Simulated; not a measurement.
# LaVO3: which magnetic order is lowest, part 2 of 3

Does LaVO3 prefer parallel or opposed moments?

Plane-wave spin-polarised DFT; first run at PBEsol with U = 3.2 eV on V d; each input names its own settings.

So far, largest site moment (μB): step 2 (order 1, typed as ferro ++++) 1.50; step 3 (start 2: antiferro +−+−) 1.46.

### 4. Start 3: antiferro +−−+

Level of this step: PBEsol with U = 3.2 eV on V d; plane-wave spin-polarised DFT, collinear, default PAW files, self-consistent single point.

A self-consistent run from these starting moments shows which magnetic state they lead to.

To compare like with like, the orbital state of the lowest run so far is carried over.

input.yaml reads:

```yaml
crystal:
  lattice:
    - [5.5581, 0.0, 0.0]
    - [0.0, 7.83421, 0.0]
    - [0.0, 0.0, 5.54862]
  atoms:
    - { symbol: La, position: [0.0318, 0.25, 0.9954] }
    - { symbol: La, position: [0.4682, 0.75, 0.4954] }
    - { symbol: La, position: [0.5318, 0.25, 0.5046] }
    - { symbol: La, position: [0.9682, 0.75, 0.0046] }
    - { symbol: V, position: [0.5, 0.0, 0.0], spin: 2.0 }
    - { symbol: V, position: [0.0, 0.0, 0.5], spin: -2.0 }
    - { symbol: V, position: [0.0, 0.5, 0.5], spin: -2.0 }
    - { symbol: V, position: [0.5, 0.5, 0.0], spin: 2.0 }
    - { symbol: O, position: [0.4876, 0.25, 0.0724] }
    - { symbol: O, position: [0.0124, 0.75, 0.5724] }
    - { symbol: O, position: [0.9876, 0.25, 0.4276] }
    - { symbol: O, position: [0.5124, 0.75, 0.9276] }
    - { symbol: O, position: [0.2848, 0.0392, 0.7168] }
    - { symbol: O, position: [0.2152, 0.9608, 0.2168] }
    - { symbol: O, position: [0.7848, 0.4608, 0.7832] }
    - { symbol: O, position: [0.7152, 0.5392, 0.2832] }
    - { symbol: O, position: [0.7152, 0.9608, 0.2832] }
    - { symbol: O, position: [0.7848, 0.0392, 0.7832] }
    - { symbol: O, position: [0.2152, 0.5392, 0.2168] }
    - { symbol: O, position: [0.2848, 0.4608, 0.7168] }
magnetization:
  spin_polarized: true
kpoints:
  mp_grid: { grid: [6, 4, 6] }
hamiltonian:
  xc: pbesol
  hubbard:
    occupation_matrices:
      a4_more:
        matrix:
          - [0.7737, 0.1072, -0.2778, -0.132, 0.0496]
          - [0.1072, 0.2831, -0.0872, -0.019, -0.0359]
          - [-0.2778, -0.0872, 0.349, 0.0699, 0.1823]
          - [-0.132, -0.019, 0.0699, 0.3081, -0.1702]
          - [0.0496, -0.0359, 0.1823, -0.1702, 0.8754]
      a4_less:
        matrix:
          - [0.1235, -0.0261, 0.0234, 0.0449, -0.0006]
          - [-0.0261, 0.2067, 0.0058, 0.0029, 0.0223]
          - [0.0234, 0.0058, 0.114, 0.0188, -0.0051]
          - [0.0449, 0.0029, 0.0188, 0.1847, 0.0056]
          - [-0.0006, 0.0223, -0.0051, 0.0056, 0.0971]
      a5_more:
        matrix:
          - [0.7737, -0.1072, 0.2778, -0.132, 0.0496]
          - [-0.1072, 0.2831, -0.0872, 0.019, 0.0359]
          - [0.2778, -0.0872, 0.349, -0.0699, -0.1823]
          - [-0.132, 0.019, -0.0699, 0.3081, -0.1702]
          - [0.0496, 0.0359, -0.1823, -0.1702, 0.8754]
      a5_less:
        matrix:
          - [0.1235, 0.0261, -0.0234, 0.0449, -0.0006]
          - [0.0261, 0.2067, 0.0058, -0.0029, -0.0223]
          - [-0.0234, 0.0058, 0.114, -0.0188, 0.0051]
          - [0.0449, -0.0029, -0.0188, 0.1847, 0.0056]
          - [-0.0006, -0.0223, 0.0051, 0.0056, 0.0971]
      a6_more:
        matrix:
          - [0.7737, -0.1072, -0.2778, -0.132, -0.0496]
          - [-0.1072, 0.2831, 0.0872, 0.019, -0.0359]
          - [-0.2778, 0.0872, 0.349, 0.0699, -0.1823]
          - [-0.132, 0.019, 0.0699, 0.3081, 0.1702]
          - [-0.0496, -0.0359, -0.1823, 0.1702, 0.8754]
      a6_less:
        matrix:
          - [0.1235, 0.0261, 0.0234, 0.0449, 0.0006]
          - [0.0261, 0.2067, -0.0058, -0.0029, 0.0223]
          - [0.0234, -0.0058, 0.114, 0.0188, 0.0051]
          - [0.0449, -0.0029, 0.0188, 0.1847, -0.0056]
          - [0.0006, 0.0223, 0.0051, -0.0056, 0.0971]
      a7_more:
        matrix:
          - [0.7737, 0.1072, 0.2778, -0.132, -0.0496]
          - [0.1072, 0.2831, 0.0872, -0.019, 0.0359]
          - [0.2778, 0.0872, 0.349, -0.0699, 0.1823]
          - [-0.132, -0.019, -0.0699, 0.3081, 0.1702]
          - [-0.0496, 0.0359, 0.1823, 0.1702, 0.8754]
      a7_less:
        matrix:
          - [0.1235, -0.0261, -0.0234, 0.0449, 0.0006]
          - [-0.0261, 0.2067, -0.0058, 0.0029, -0.0223]
          - [-0.0234, -0.0058, 0.114, -0.0188, -0.0051]
          - [0.0449, 0.0029, -0.0188, 0.1847, -0.0056]
          - [0.0006, -0.0223, -0.0051, -0.0056, 0.0971]
    sites:
      - { site: 4, l: d, u_eff: 3.2, starting_ns: [{ spin: up, occupation_matrix: a4_more }, { spin: down, occupation_matrix: a4_less }] }
      - { site: 5, l: d, u_eff: 3.2, starting_ns: [{ spin: up, occupation_matrix: a5_less }, { spin: down, occupation_matrix: a5_more }] }
      - { site: 6, l: d, u_eff: 3.2, starting_ns: [{ spin: up, occupation_matrix: a6_less }, { spin: down, occupation_matrix: a6_more }] }
      - { site: 7, l: d, u_eff: 3.2, starting_ns: [{ spin: up, occupation_matrix: a7_more }, { spin: down, occupation_matrix: a7_less }] }
scf:
  occupations: { method: fermi_dirac, width: 0.02 }
  lower_state_search: "off"
checkpoint:
  write: ground.run
  compress: false
  write_wavefunctions: false
  write_every: 100000
```

Command:

```
> dft run input.yaml --threads 32 --pin off --max-ram 92160MiB --backend cuda --events-out ev --progress --plain --runs-dir out --max-vram 78GiB
```

Numbers of over 12 decimals in the logs are rounded to 6 here.

What it wrote:

```text
[...]
Crystal: 20 atoms, lattice volume = 241.605 Å³
Basis set: ecut = 420 eV, 4751 PW (Γ)
Bands: 108, of which v1, the nominal top of the filled ones, is band 84 counted from 1 (83 counted from 0)
Symmetry: 4 space group operations
[...]
k-points: 60 of 144
[...]
Starting moments: Σ|m| = 8 μB on 4 of 20 sites
[...]
SCF iter   1: F=—  HF=-42936.070499 eV  |F-HF|=—  |Δ(HF+E_count)|=         —  Δρ=4.21e-2 (↑4.21e-2 ↓4.21e-2)  dr2=7.66e0  dr2_m=1.24e0  M=-0.000 μB ∫|m|=8.090 μB  β_m=0.30  ethr=3.10e-3  ⟨swp⟩=4.0  Hψ=42553  notcnv=0
[...]
SCF iter   2: F=—  HF=-42935.811640 eV  |F-HF|=—  |Δ(HF+E_count)|=   2.59e-1  Δρ=2.67e-2 (↑2.67e-2 ↓2.67e-2)  dr2=2.25e0  dr2_m=6.95e-1  M=0.000 μB ∫|m|=8.053 μB  β_m=0.30  ethr=3.10e-3  ⟨swp⟩=3.0  Hψ=21005  notcnv=0  defer=1800
[...]
SCF 1 converged in 70 iterations: F = -42936.595601 eV  dr2 = 2.79e-8
[...]
SCF converged after 70 iterations
[...]
--- Band table (eV; the first three rows and the last of 120) ---
[...]
Occupation matrices written to <dir>
```

The job ended after 62 s (1 × NVIDIA GB200 with 32 threads of Arm Neoverse V2, shared host; peak memory 4.1 GiB; 3.7 min of CPU time).

Site moment by atom:

| atom | site moment (μB) |
| --- | --- |
| La1 | 0.00 |
| La2 | 0.00 |
| La3 | 0.00 |
| La4 | 0.00 |
| V5 | 1.47 |
| V6 | -1.47 |
| V7 | -1.47 |
| V8 | 1.47 |
| O9 | 0.00 |
| O10 | 0.00 |
| O11 | 0.00 |
| O12 | 0.00 |
| O13 | 0.00 |
| O14 | 0.00 |
| O15 | 0.00 |
| O16 | 0.00 |
| O17 | 0.00 |
| O18 | 0.00 |
| O19 | 0.00 |
| O20 | 0.00 |

The program warns that the typed orbital occupations were not kept in this run.

The run ends antiferromagnetic, with moments up to 1.47 μB, 2.02 meV an atom below the first run in free energy.

### 5. Start 4: antiferro ++−−

The density is converged from the given moments; the state reached depends on that start.

To compare like with like, the orbital state of the lowest run so far is carried over.

input.yaml, as its differences from that of step 4:

```diff
@@ -11,5 +11,5 @@
     - { symbol: V, position: [0.5, 0.0, 0.0], spin: 2.0 }
-    - { symbol: V, position: [0.0, 0.0, 0.5], spin: -2.0 }
+    - { symbol: V, position: [0.0, 0.0, 0.5], spin: 2.0 }
     - { symbol: V, position: [0.0, 0.5, 0.5], spin: -2.0 }
-    - { symbol: V, position: [0.5, 0.5, 0.0], spin: 2.0 }
+    - { symbol: V, position: [0.5, 0.5, 0.0], spin: -2.0 }
     - { symbol: O, position: [0.4876, 0.25, 0.0724] }
@@ -92,5 +92,5 @@
       - { site: 4, l: d, u_eff: 3.2, starting_ns: [{ spin: up, occupation_matrix: a4_more }, { spin: down, occupation_matrix: a4_less }] }
-      - { site: 5, l: d, u_eff: 3.2, starting_ns: [{ spin: up, occupation_matrix: a5_less }, { spin: down, occupation_matrix: a5_more }] }
+      - { site: 5, l: d, u_eff: 3.2, starting_ns: [{ spin: up, occupation_matrix: a5_more }, { spin: down, occupation_matrix: a5_less }] }
       - { site: 6, l: d, u_eff: 3.2, starting_ns: [{ spin: up, occupation_matrix: a6_less }, { spin: down, occupation_matrix: a6_more }] }
-      - { site: 7, l: d, u_eff: 3.2, starting_ns: [{ spin: up, occupation_matrix: a7_more }, { spin: down, occupation_matrix: a7_less }] }
+      - { site: 7, l: d, u_eff: 3.2, starting_ns: [{ spin: up, occupation_matrix: a7_less }, { spin: down, occupation_matrix: a7_more }] }
 scf:
```

What it wrote:

```text
[...]
Crystal: 20 atoms, lattice volume = 241.605 Å³
Basis set: ecut = 420 eV, 4751 PW (Γ)
Bands: 108, of which v1, the nominal top of the filled ones, is band 84 counted from 1 (83 counted from 0)
Symmetry: 4 space group operations
[...]
k-points: 56 of 144
[...]
Starting moments: Σ|m| = 8 μB on 4 of 20 sites
[...]
Free energy (F): -42936.662136 eV
[...]
Internal energy: -42936.662136 eV  (E = F + TS)
E sigma→0 (E₀):  -42936.662136 eV
Fermi energy:    13.885127 eV
[...]
--- Specified on-site occupations, and those of the state reported ---
  electrons in the specified blocks: 13.2612 specified, 13.2715 found
[...]
Occupation matrices written to <dir>
[key lines of the parts left out:]
SCF converged after 29 iterations
Magnetization: 0.0000 μB (84.0000 up, 84.0000 down)
```

Elapsed: 13 s, on 1 × NVIDIA GB200 with 32 threads; peak memory 1.7 GiB.

The run ends antiferromagnetic, with moments up to 1.49 μB, 5.34 meV an atom below the first run in free energy.

### 6. Run 5 (antiferro q=(0,1/2,0) +−+−+−+−)

Wavevectors q are in fractions of the reciprocal vectors of the first cell as typed.

To compare like with like, the orbital state of the lowest run so far is carried over.

The cell is doubled to 40 atoms to hold this order.

input.yaml reads:

```yaml
crystal:
  lattice:
    - [5.5581, 0.0, 0.0]
    - [0.0, 15.66842, 0.0]
    - [0.0, 0.0, 5.54862]
  atoms:
    - { symbol: La, position: [0.0318, 0.125, 0.9954] }
    - { symbol: La, position: [0.0318, 0.625, 0.9954] }
    - { symbol: La, position: [0.4682, 0.375, 0.4954] }
    - { symbol: La, position: [0.4682, 0.875, 0.4954] }
    - { symbol: La, position: [0.5318, 0.125, 0.5046] }
    - { symbol: La, position: [0.5318, 0.625, 0.5046] }
    - { symbol: La, position: [0.9682, 0.375, 0.0046] }
    - { symbol: La, position: [0.9682, 0.875, 0.0046] }
    - { symbol: V, position: [0.5, 0.0, 0.0], spin: 2.0 }
    - { symbol: V, position: [0.5, 0.5, 0.0], spin: -2.0 }
    - { symbol: V, position: [0.0, 0.0, 0.5], spin: 2.0 }
    - { symbol: V, position: [0.0, 0.5, 0.5], spin: -2.0 }
    - { symbol: V, position: [0.0, 0.25, 0.5], spin: 2.0 }
    - { symbol: V, position: [0.0, 0.75, 0.5], spin: -2.0 }
    - { symbol: V, position: [0.5, 0.25, 0.0], spin: 2.0 }
    - { symbol: V, position: [0.5, 0.75, 0.0], spin: -2.0 }
    - { symbol: O, position: [0.4876, 0.125, 0.0724] }
    - { symbol: O, position: [0.4876, 0.625, 0.0724] }
    - { symbol: O, position: [0.0124, 0.375, 0.5724] }
    - { symbol: O, position: [0.0124, 0.875, 0.5724] }
    - { symbol: O, position: [0.9876, 0.125, 0.4276] }
    - { symbol: O, position: [0.9876, 0.625, 0.4276] }
    - { symbol: O, position: [0.5124, 0.375, 0.9276] }
    - { symbol: O, position: [0.5124, 0.875, 0.9276] }
    - { symbol: O, position: [0.2848, 0.0196, 0.7168] }
    - { symbol: O, position: [0.2848, 0.5196, 0.7168] }
    - { symbol: O, position: [0.2152, 0.4804, 0.2168] }
    - { symbol: O, position: [0.2152, 0.9804, 0.2168] }
    - { symbol: O, position: [0.7848, 0.2304, 0.7832] }
    - { symbol: O, position: [0.7848, 0.7304, 0.7832] }
    - { symbol: O, position: [0.7152, 0.2696, 0.2832] }
    - { symbol: O, position: [0.7152, 0.7696, 0.2832] }
    - { symbol: O, position: [0.7152, 0.4804, 0.2832] }
    - { symbol: O, position: [0.7152, 0.9804, 0.2832] }
    - { symbol: O, position: [0.7848, 0.0196, 0.7832] }
    - { symbol: O, position: [0.7848, 0.5196, 0.7832] }
    - { symbol: O, position: [0.2152, 0.2696, 0.2168] }
    - { symbol: O, position: [0.2152, 0.7696, 0.2168] }
    - { symbol: O, position: [0.2848, 0.2304, 0.7168] }
    - { symbol: O, position: [0.2848, 0.7304, 0.7168] }
magnetization:
  spin_polarized: true
kpoints:
  mp_grid: { grid: [6, 2, 6] }
hamiltonian:
  xc: pbesol
  hubbard:
    occupation_matrices:
      a4_more:
        matrix:
          - [0.7317, 0.1164, -0.3202, -0.0782, -0.0058]
          - [0.1164, 0.2982, -0.0753, -0.0212, -0.0713]
          - [-0.3202, -0.0753, 0.3654, 0.0895, -0.0175]
          - [-0.0782, -0.0212, 0.0895, 0.2584, -0.0458]
          - [-0.0058, -0.0713, -0.0175, -0.0458, 0.9571]
      a4_less:
        matrix:
          - [0.1186, -0.0274, 0.023, 0.0464, -0.0005]
          - [-0.0274, 0.2034, -0.0006, 0.0115, 0.0258]
          - [0.023, -0.0006, 0.1094, 0.0216, 0.0005]
          - [0.0464, 0.0115, 0.0216, 0.1806, 0.0046]
          - [-0.0005, 0.0258, 0.0005, 0.0046, 0.095]
      a5_more:
        matrix:
          - [0.7317, -0.1164, 0.3202, -0.0782, -0.0058]
          - [-0.1164, 0.2982, -0.0753, 0.0212, 0.0713]
          - [0.3202, -0.0753, 0.3654, -0.0895, 0.0175]
          - [-0.0782, 0.0212, -0.0895, 0.2584, -0.0458]
          - [-0.0058, 0.0713, 0.0175, -0.0458, 0.9571]
      a5_less:
        matrix:
          - [0.1186, 0.0274, -0.023, 0.0464, -0.0005]
          - [0.0274, 0.2034, -0.0006, -0.0115, -0.0258]
          - [-0.023, -0.0006, 0.1094, -0.0216, -0.0005]
          - [0.0464, -0.0115, -0.0216, 0.1806, 0.0046]
          - [-0.0005, -0.0258, -0.0005, 0.0046, 0.095]
      a6_more:
        matrix:
          - [0.7317, -0.1164, -0.3202, -0.0782, 0.0058]
          - [-0.1164, 0.2982, 0.0753, 0.0212, -0.0713]
          - [-0.3202, 0.0753, 0.3654, 0.0895, 0.0175]
          - [-0.0782, 0.0212, 0.0895, 0.2584, 0.0458]
          - [0.0058, -0.0713, 0.0175, 0.0458, 0.9571]
      a6_less:
        matrix:
          - [0.1186, 0.0274, 0.023, 0.0464, 0.0005]
          - [0.0274, 0.2034, 0.0006, -0.0115, 0.0258]
          - [0.023, 0.0006, 0.1094, 0.0216, -0.0005]
          - [0.0464, -0.0115, 0.0216, 0.1806, -0.0046]
          - [0.0005, 0.0258, -0.0005, -0.0046, 0.095]
      a7_more:
        matrix:
          - [0.7317, 0.1164, 0.3202, -0.0782, 0.0058]
          - [0.1164, 0.2982, 0.0753, -0.0212, 0.0713]
          - [0.3202, 0.0753, 0.3654, -0.0895, -0.0175]
          - [-0.0782, -0.0212, -0.0895, 0.2584, 0.0458]
          - [0.0058, 0.0713, -0.0175, 0.0458, 0.9571]
      a7_less:
        matrix:
          - [0.1186, -0.0274, -0.023, 0.0464, 0.0005]
          - [-0.0274, 0.2034, 0.0006, 0.0115, -0.0258]
          - [-0.023, 0.0006, 0.1094, -0.0216, 0.0005]
          - [0.0464, 0.0115, -0.0216, 0.1806, -0.0046]
          - [0.0005, -0.0258, 0.0005, -0.0046, 0.095]
    sites:
      - { site: 8, l: d, u_eff: 3.2, starting_ns: [{ spin: up, occupation_matrix: a4_more }, { spin: down, occupation_matrix: a4_less }] }
      - { site: 9, l: d, u_eff: 3.2, starting_ns: [{ spin: up, occupation_matrix: a4_less }, { spin: down, occupation_matrix: a4_more }] }
      - { site: 10, l: d, u_eff: 3.2, starting_ns: [{ spin: up, occupation_matrix: a5_more }, { spin: down, occupation_matrix: a5_less }] }
      - { site: 11, l: d, u_eff: 3.2, starting_ns: [{ spin: up, occupation_matrix: a5_less }, { spin: down, occupation_matrix: a5_more }] }
      - { site: 12, l: d, u_eff: 3.2, starting_ns: [{ spin: up, occupation_matrix: a6_more }, { spin: down, occupation_matrix: a6_less }] }
      - { site: 13, l: d, u_eff: 3.2, starting_ns: [{ spin: up, occupation_matrix: a6_less }, { spin: down, occupation_matrix: a6_more }] }
      - { site: 14, l: d, u_eff: 3.2, starting_ns: [{ spin: up, occupation_matrix: a7_more }, { spin: down, occupation_matrix: a7_less }] }
      - { site: 15, l: d, u_eff: 3.2, starting_ns: [{ spin: up, occupation_matrix: a7_less }, { spin: down, occupation_matrix: a7_more }] }
scf:
  occupations: { method: fermi_dirac, width: 0.02 }
  lower_state_search: "off"
checkpoint:
  write: ground.run
  compress: false
  write_wavefunctions: false
  write_every: 100000
```

What it wrote:

```text
[...]
Crystal: 40 atoms, lattice volume = 483.211 Å³
Basis set: ecut = 420 eV, 9441 PW (Γ)
Bands: 216, of which v1, the nominal top of the filled ones, is band 168 counted from 1 (167 counted from 0)
Symmetry: 4 space group operations
[...]
k-points: 32 of 72 (time reversal used)
[...]
Free energy (F): -85873.217898 eV
[...]
Internal energy: -85873.217898 eV  (E = F + TS)
E sigma→0 (E₀):  -85873.217898 eV
Fermi energy:    13.945694 eV
[...]
--- Specified on-site occupations, and those of the state reported ---
  electrons in the specified blocks: 26.5424 specified, 26.5209 found
[...]
and 8 further, of a largest change up to 0.0042
Occupation matrices written to <dir>
[key lines of the parts left out:]
SCF converged after 22 iterations
Magnetization: 0.0000 μB (168.0000 up, 168.0000 down)
```

Wall time 7.4 s (1 × NVIDIA GB200 with 32 threads); peak memory 2.7 GiB; 86 s of CPU time.

The run ends antiferromagnetic, with moments up to 1.49 μB, 2.69 meV an atom below the first run in free energy.

(Continued in part 3 of 3.)

[Logs and program files are shortened in this print: banners, set-up blocks, solver, clock and traceback lines can be left out without a mark of their own.]

[Logs are printed without paths, hosts, clocks, repeated set-up lines and the standing remarks that a program may print on its own settings, such as how far it seeks lower states.]

[Hosts, paths, dates, database ids (printed as entryN), source tags and the programs' standing remarks are cut or masked in the printed files.]

[Where a cell is said to come from a database of computed structures, the database is the Materials Project.]
